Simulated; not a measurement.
# Bands by layer and vacuum level of trilayer GaS

How far below the vacuum do the levels of trilayer GaS lie, and where along the normal do they sit?

Main program and level: unnamed code; DFT, PBEsol, plane-wave PAW, default files, scalar-relativistic, in the first sound run; inputs show where later runs differ.

### 1. The starting structure

Symmetry: P6_3/mmc, No. 194, hexagonal system. The conventional cell has a = 3.585 Å, b = 3.585 Å, c = 15.500 Å, α = 90.00°, β = 90.00°, γ = 120.00°. Ga has 3 S at 2.34 Å and 1 Ga at 2.48 Å nearest. Nearest to S lie 3 Ga at 2.34 Å. Farther neighbours and most contacts between anions are not listed.

### 2. The crystal that the slab is cut from

The crystal itself, as given and without relaxation, is the reference for what the surface changes.

File input.yaml:

```yaml
crystal:
  lattice:
    - [3.585, 0.0, 0.0]
    - [-1.7925, 3.1047010726, 0.0]
    - [0.0, 0.0, 15.5]
  atoms:
    - { symbol: Ga, position: [0.6666666667, 0.3333333333, 0.83] }
    - { symbol: Ga, position: [0.3333333333, 0.6666666667, 0.33] }
    - { symbol: Ga, position: [0.6666666667, 0.3333333333, 0.67] }
    - { symbol: Ga, position: [0.3333333333, 0.6666666667, 0.17] }
    - { symbol: S, position: [0.6666666667, 0.3333333333, 0.4] }
    - { symbol: S, position: [0.3333333333, 0.6666666667, 0.9] }
    - { symbol: S, position: [0.6666666667, 0.3333333333, 0.1] }
    - { symbol: S, position: [0.3333333333, 0.6666666667, 0.6] }
kpoints:
  mp_grid: { grid: [12, 12, 2] }
scf:
  occupations: { method: fermi_dirac, width: 0.02 }
  n_extra_bands: 12
hamiltonian:
  xc: pbesol
  pseudopotentials: { kind: paw }
output:
  forces: true
  stress: true
  efg: { contact_densities: true }
  dos:
    projected: true
    de: 0.05
    e_range: [-30, 12]
    nscf_kmesh: { grid: [12, 12, 4] }
```

On the command line:

```
$ dft run input.yaml --threads 4 --pin off --max-ram 12288MiB --backend cpu --events-out ev --progress --plain --runs-dir out
```

Numbers of over 12 decimals in the logs are rounded to 6 here.

The program printed:

```text
scf.n_extra_bands = 12 over 38 filled bands (N_el = 76.0): the run solves 50 bands
Engine: dft, x86_64-unknown-linux-gnu
Pseudopotentials: kind: paw
Pseudopotential: Ga, paw, valence charge 13, recommended cutoff 420 eV (normal), Ga.paw
Pseudopotential: S, paw, valence charge 6, recommended cutoff 420 eV (normal), S.paw
Functional definition: PBEsol
  exchange = pbesol_x
  correlation = pbesol_c
Crystal: 8 atoms, lattice volume = 172.520 Å³
Basis set: ecut = 420 eV, 3333 PW (Γ), exchange–correlation on 48×48×216 points (8 copies of the dense FFT grid, shifted against one another)
Bands: 50, of which v1, the nominal top of the filled ones, is band 38 counted from 1 (37 counted from 0)
Symmetry: 24 space group operations
Space group: P63/mmc (ITA 194), of the structure as read, at distance tolerance 5.6e-5 Å
k-points: 38 of 288
Non-local potential: Ga, projectors of the file, l = 0: 2, l = 1: 2, l = 2: 3, l = 3: 1
Non-local potential: S, projectors of the file, l = 0: 2, l = 1: 2, l = 2: 2
PAW form: soft (Blöchl's): semilocal exchange-correlation on the pseudo side does not see the compensation charge
PAW frozen core: Ga, regenerated for the run's functional, and the local potential with it (the file was generated under x = pbe(κ = 0.804, μ = 0.219515), c = pbe(β = 0.066725))
PAW frozen core: S, regenerated for the run's functional, and the local potential with it (the file was generated under x = pbe(κ = 0.804, μ = 0.219515), c = pbe(β = 0.066725))
PAW one-centre angular grid: Ga, 590 points (default); XC on 64 Gauss nodes
PAW one-centre angular grid: S, 110 points (default); XC on 64 Gauss nodes
Initial density: superposition of atomic densities (neutral atoms: chi_scale 0, normalization atom), corrected by the library's trained network
Initial wavefunctions: pseudopotential atomic-orbital guess
Functional: x = pbesol(κ = 0.804, μ = 0.123457), c = pbesol(β = 0.046)
SCF iter   1: F=—  HF=-18517.649296 eV  |F-HF|=—  |Δ(HF+E_count)|=         —  Δρ=5.11e-3  dr2=7.80e-2  ethr=1.77e-3  ⟨swp⟩=6.0  Hψ=7276  notcnv=0  defer=7
preconditioner: auto → Resta (q_TF=auto, 2.380 Å⁻¹)  ε∞=3.7  [insulator: Δε(μ)=1.399 eV  Ē_g=14.864 eV  σ=0.020 eV  W_gap=1.00  n_scr=52 (ndim 8)  ℏωp=24.6 eV  f_vac=0.035  D(μ)=0.00/eV (n_scr^D=0)  ε∞_Penn≈3.7]
SCF iter   2: F=—  HF=-18517.631392 eV  |F-HF|=—  |Δ(HF+E_count)|=   1.79e-2  Δρ=1.63e-3  dr2=5.69e-3  ethr=1.03e-4  ⟨swp⟩=2.6  Hψ=2873  notcnv=0  defer=286
SCF iter   3: F=—  HF=-18517.630549 eV  |F-HF|=—  |Δ(HF+E_count)|=   8.43e-4  Δρ=6.48e-4  dr2=8.58e-4  ethr=7.49e-6  ⟨swp⟩=2.0  Hψ=2084  notcnv=0  defer=286
SCF iter   4: F=—  HF=-18517.630586 eV  |F-HF|=—  |Δ(HF+E_count)|=   3.64e-5  Δρ=1.39e-4  dr2=2.99e-5  ethr=1.13e-6  ⟨swp⟩=2.7  Hψ=2798  notcnv=0  defer=286
SCF iter   5: F=—  HF=-18517.630650 eV  |F-HF|=—  |Δ(HF+E_count)|=   6.41e-5  Δρ=7.89e-5  dr2=1.19e-5  ethr=3.93e-8  ⟨swp⟩=2.0  Hψ=3058  notcnv=0  defer=286
SCF iter   6: F=—  HF=-18517.630642 eV  |F-HF|=—  |Δ(HF+E_count)|=   7.31e-6  Δρ=2.25e-5  dr2=7.27e-7  ethr=1.56e-8  ⟨swp⟩=2.0  Hψ=3058  notcnv=0  defer=286
SCF iter   7: F=-18517.630644 eV  HF=-18517.630644 eV  |F-HF|=6.83e-8  |Δ(HF+E_count)|=   1.18e-6  Δρ=3.79e-6  dr2=3.04e-8  ethr=1.32e-10  ⟨swp⟩=9.8  Hψ=8929  notcnv=0
SCF 1 converged in 7 iterations: F = -18517.630644 eV  dr2 = 3.04e-8
  greatest PAW one-centre occupation: 0.995 electrons in one spin orbital (limit 2), on the Ga atom at site 2 (counted from 0), in its partial waves of l = 2
NSCF: frozen V_eff on 57 k-points
SCF converged after 7 iterations
Free energy (F): -18517.630644 eV
Harris-Foulkes:  -18517.630644 eV  (|F-HF|=6.83e-8)
Internal energy: -18517.630644 eV  (E = F + TS)
E sigma→0 (E₀):  -18517.630644 eV
Fermi energy:    6.983769 eV
--- Per-component energies (eV) ---
  E_band       = -323.620235
  E_kinetic    = 887.134276
  E_local      = -9996.312250  (includes V_loc(G=0)·N_el)
  E_nonlocal   = 1820.576333
  E_hartree    = 4606.304222
  E_xc         = -656.687242
  E_vxc        = -579.452498  (∫ρ·V_xc dr)
  E_paw        = -10136.572460  (= ΣΔE_a)
  E_vpaw       = -1668.171958  (= ΣTr[D̂ρ^β])
  E_aug_tail   = -0.000447  (compensation charges beyond the density's cutoff)
  E_ewald      = -5045.772784
  E_core_change = 3.699709  (= ΣΔE_core)
  E_smearing   = -0.000000  (= −TS)
  E_closure    = 0.000000  (closes the sum)
  Σ components = -18517.630644   (vs F -18517.630644, Δ=0.00e0)
--- Forces (eV/Å), atoms counted from 1 ---
  atom   1  Ga    -0.00000000     0.00000000    -0.21153969
  atom   2  Ga    -0.00000000    -0.00000000    -0.21153969
  atom   3  Ga     0.00000000     0.00000000     0.21153969
  atom   4  Ga     0.00000000    -0.00000000     0.21153969
  atom   5  S     -0.00000000     0.00000000    -0.10957988
  atom   6  S     -0.00000000    -0.00000000    -0.10957988
  atom   7  S     -0.00000000     0.00000000     0.10957988
  atom   8  S      0.00000000    -0.00000000     0.10957988
  max |Σ_I F_I| component: 3.70e-17 eV/Å
--- Stress (GPa, compression-positive) ---
       -0.710147       0.000000       0.000000
       -0.000000      -0.710147       0.000000
        0.000000       0.000000      -1.138248
  P = ⅓ Tr σ = -0.8528 GPa (-8.528 kbar)
--- PAW observables at the nuclei: V_zz in 10²¹ V/m², potentials from the cell's mean, atoms counted from 1 ---
  atom   1  Ga V_zz =    -7.245659   η = 0.0000   by run symmetry: allowed
            electrostatic potential = -4128.975331 V   contact ρ = 187048.274926 e/Å³
  atom   2  Ga V_zz =    -7.245659   η = 0.0000   by run symmetry: allowed
            electrostatic potential = -4128.975331 V   contact ρ = 187048.274926 e/Å³
  atom   3  Ga V_zz =    -7.245659   η = 0.0000   by run symmetry: allowed
            electrostatic potential = -4128.975331 V   contact ρ = 187048.274926 e/Å³
  atom   4  Ga V_zz =    -7.245659   η = 0.0000   by run symmetry: allowed
            electrostatic potential = -4128.975331 V   contact ρ = 187048.274926 e/Å³
  atom   5  S  V_zz =    -5.601662   η = 0.0000   by run symmetry: allowed
            electrostatic potential = -1632.286273 V   contact ρ = 19702.586446 e/Å³
  atom   6  S  V_zz =    -5.601662   η = 0.0000   by run symmetry: allowed
            electrostatic potential = -1632.286273 V   contact ρ = 19702.586446 e/Å³
  atom   7  S  V_zz =    -5.601662   η = 0.0000   by run symmetry: allowed
            electrostatic potential = -1632.286273 V   contact ρ = 19702.586446 e/Å³
  atom   8  S  V_zz =    -5.601662   η = 0.0000   by run symmetry: allowed
            electrostatic potential = -1632.286273 V   contact ρ = 19702.586446 e/Å³
--- Band table (eV; the first three rows and the last of 38) ---
  k-point 0: bands = [... 34 lower, 4.7653, 4.8324, 4.8324, 6.2619, 7.7977, 8.5157, 8.9760, 9.1902, ... 8 higher]
  k-point 1: bands = [... 34 lower, 4.8019, 4.8019, 5.5077, 5.5077, 8.2568, 8.2568, 9.0640, 9.0640, ... 8 higher]
  k-point 2: bands = [... 34 lower, 4.6285, 4.7359, 5.0135, 6.2182, 8.2637, 8.8470, 9.3700, 9.5789, ... 8 higher]
  k-point 37: bands = [... 34 lower, 3.6883, 3.6883, 4.4127, 4.4127, 8.1577, 8.1577, 9.2581, 9.2581, ... 8 higher]
```

The job ended after 6.1 s (4 threads of Intel Xeon 6975P-C (Granite Rapids), shared host; peak memory 0.87 GiB).

The column dr2 measures how far the density is from self-consistency, as an energy; F and HF (Harris–Foulkes) agree once it is small.

Numbers from this step:

```
free energy                                    : -18517.6306 eV
Fermi energy                                   : 6.984 eV
symmetry operations                            : 24
pressure                                       : -0.8528 GPa
gap on the k-mesh                              : 1.463 eV
zero of energy                                 : valence-band maximum
share of occupied states in no projected shell : 0.0032 of the occupied states in the window
```

Simulated valence spectra by photon energy, shown to 13 eV, since a deeper line would dwarf them at some energies; the 100 % can be that line's tail at the edge; this run's widths, added to any smearing of the DOS itself: Gaussian 0.3 eV, Lorentzian 0.05 eV plus 0.08 an eV of depth. Intensity against binding energy, zero at the valence-band maximum; values in % of the maximum within 13 eV:

| binding energy (eV) | 21.2 eV | 40.8 eV | 150 eV | 1486.7 eV | 5414.7 eV |
| --- | --- | --- | --- | --- | --- |
| -1.0 | 0.941 | 1.62 | 1.45 | 1.36 | 1.11 |
| -0.5 | 1.35 | 1.95 | 1.65 | 1.59 | 1.36 |
| 0.0 | 4.08 | 3.77 | 2.52 | 2.74 | 2.67 |
| 0.5 | 15.7 | 11.3 | 5.92 | 7.56 | 8.69 |
| 1.0 | 32.9 | 22.5 | 10.8 | 15.2 | 19.1 |
| 1.5 | 40.7 | 27.7 | 13.1 | 19.0 | 24.0 |
| 2.0 | 64.1 | 42.2 | 20.2 | 26.1 | 27.9 |
| 2.5 | 99.8 | 64.9 | 30.8 | 37.3 | 35.2 |
| 3.0 | 86.2 | 56.5 | 26.9 | 33.7 | 33.4 |
| 3.5 | 62.2 | 42.1 | 20.2 | 26.6 | 28.8 |
| 4.0 | 54.9 | 38.7 | 18.4 | 26.6 | 33.0 |
| 4.5 | 39.6 | 30.0 | 14.7 | 21.9 | 29.9 |
| 5.0 | 17.2 | 16.2 | 8.79 | 13.3 | 20.6 |
| 5.5 | 13.1 | 14.3 | 8.14 | 12.8 | 21.8 |
| 6.0 | 16.7 | 18.6 | 10.0 | 17.7 | 33.1 |
| 6.5 | 26.9 | 30.5 | 14.8 | 31.3 | 65.5 |
| 7.0 | 20.3 | 25.8 | 13.3 | 27.6 | 59.3 |
| 7.5 | 12.7 | 18.1 | 10.9 | 19.4 | 39.6 |
| 8.0 | 4.49 | 10.1 | 8.29 | 10.2 | 15.2 |
| 8.5 | 2.13 | 8.67 | 8.43 | 8.46 | 9.07 |
| 9.0 | 1.32 | 9.15 | 9.52 | 8.83 | 7.83 |
| 9.5 | 0.924 | 10.5 | 11.2 | 10.1 | 8.20 |
| 10.0 | 0.696 | 12.7 | 13.7 | 12.3 | 9.72 |
| 10.5 | 0.549 | 16.3 | 17.3 | 15.8 | 12.8 |
| 11.0 | 0.447 | 22.2 | 22.9 | 21.8 | 19.0 |
| 11.5 | - | 33.8 | 32.8 | 33.9 | 33.7 |
| 12.0 | - | 58.2 | 51.6 | 59.7 | 68.8 |
| 12.5 | - | 84.2 | 75.0 | 86.4 | 99.2 |

Maxima picked by a test of local sharpness, so broad peaks and shoulders can be missing; peaks within 0.45 eV of a curve's cut are left out. Valence peaks, by row:

| photon energy (eV) | binding energy (eV) | height (% of the maximum within 13 eV) | main shell | its share (%) |
| --- | --- | --- | --- | --- |
| 21.2 | 6.58 | 27.41 | S 3p | 87.53 |
| 21.2 | 4.08 | 55.19 | S 3p | 87.95 |
| 21.2 | 2.53 | 100 | S 3p | 93.69 |
| 21.2 | 1.03 | 33.15 | S 3p | 88.86 |
| 40.8 | 14.78 | 536.5 | Ga 3d | 98.02 |
| 40.8 | 6.63 | 31.44 | S 3p | 45.45 |
| 40.8 | 4.08 | 39.1 | S 3p | 74.52 |
| 40.8 | 2.53 | 65.07 | S 3p | 86.44 |
| 40.8 | 1.03 | 22.66 | S 3p | 78.04 |
| 150 | 14.78 | 673.8 | Ga 3d | 99.54 |
| 150 | 6.63 | 15.18 | S 3p | 43.11 |
| 150 | 4.08 | 18.59 | S 3p | 71.81 |
| 150 | 2.53 | 30.89 | S 3p | 83.41 |
| 1487 | 14.78 | 497.3 | Ga 3d | 97.51 |
| 1487 | 6.63 | 32.74 | Ga 4s | 43.92 |
| 1487 | 4.13 | 27.14 | S 3p | 49.59 |
| 1487 | 2.53 | 37.42 | S 3p | 69.69 |
| 5415 | 14.78 | 201.5 | Ga 3d | 86.99 |
| 5415 | 12.58 | 100 | S 3s | 71.26 |
| 5415 | 6.63 | 69.33 | Ga 4s | 69.37 |
| 5415 | 4.18 | 34.46 | Ga 4s | 33.07 |
| 5415 | 2.53 | 35.3 | S 3p | 48.39 |
| 5415 | 1.78 | 28.51 | Ga 4s | 34.59 |

The spectra weight each projected shell by its atomic cross section (Dirac–Hartree–Slater) and angular factor, for unpolarised light with the analyser at 54.7° from the beam. Broadening, on top of any smearing of the DOS itself: a Gaussian of 0.3 eV and a Lorentzian of 0.05 eV plus 0.08 times the binding energy (full widths), Fermi edge at 300 K. Curves are cut 10 eV under the photon energy, above any shell that the free atom's threshold puts out of reach, or at the lower edge of the window: 11.2 eV at 21.2 eV, 16.6 eV at 40.8 eV, 16.6 eV at 150 eV, 16.6 eV at 1486.7 eV and 16.6 eV at 5414.7 eV. Dipole terms alone, which is rough above 3 keV; no background, satellites or final-state effects.

Share of each shell in the spectrum's area (%), by photon energy:

| shell | 21.2 eV | 40.8 eV | 150 eV | 1486.7 eV | 5414.7 eV |
| --- | --- | --- | --- | --- | --- |
| Ga 4s | 0.2 | 1.5 | 0.4 | 3.5 | 17.9 |
| Ga 4p | 9.3 | 1.2 | 0.2 | 2.1 | 4.6 |
| Ga 3d | 0.0 | 78.4 | 92.5 | 79.5 | 43.6 |
| S 3s | 0.0 | 6.8 | 1.8 | 8.7 | 27.7 |
| S 3p | 90.6 | 12.1 | 5.1 | 6.2 | 6.1 |

Cross sections used, in Mb an electron:

| shell | 21.2 eV | 40.8 eV | 150 eV | 1486.7 eV | 5414.7 eV |
| --- | --- | --- | --- | --- | --- |
| Ga 4s | 0.0091 | 0.067 | 0.022 | 5.8e-4 | 4.1e-5 |
| Ga 4p | 0.35 | 0.035 | 0.0076 | 2.1e-4 | 6.6e-6 |
| Ga 3d | - | 0.40 | 0.57 | 0.0015 | 1.1e-5 |
| S 3s | - | 0.21 | 0.067 | 9.8e-4 | 4.3e-5 |
| S 3p | 1.1 | 0.14 | 0.071 | 2.5e-4 | 3.5e-6 |

(Continued in part 2 of 4.)

[Logs are printed without paths, hosts, clocks, repeated set-up lines and the standing remarks that a program may print on its own settings, such as how far it seeks lower states.]

[Hosts, paths, dates, database ids (printed as entryN), source tags and the programs' standing remarks are cut or masked in the printed files.]

[Maps of the electrostatic potential energy from the program leave out the sawtooth potential of an applied field or a dipole correction, so their vacuum need not be flat; work functions include it.]
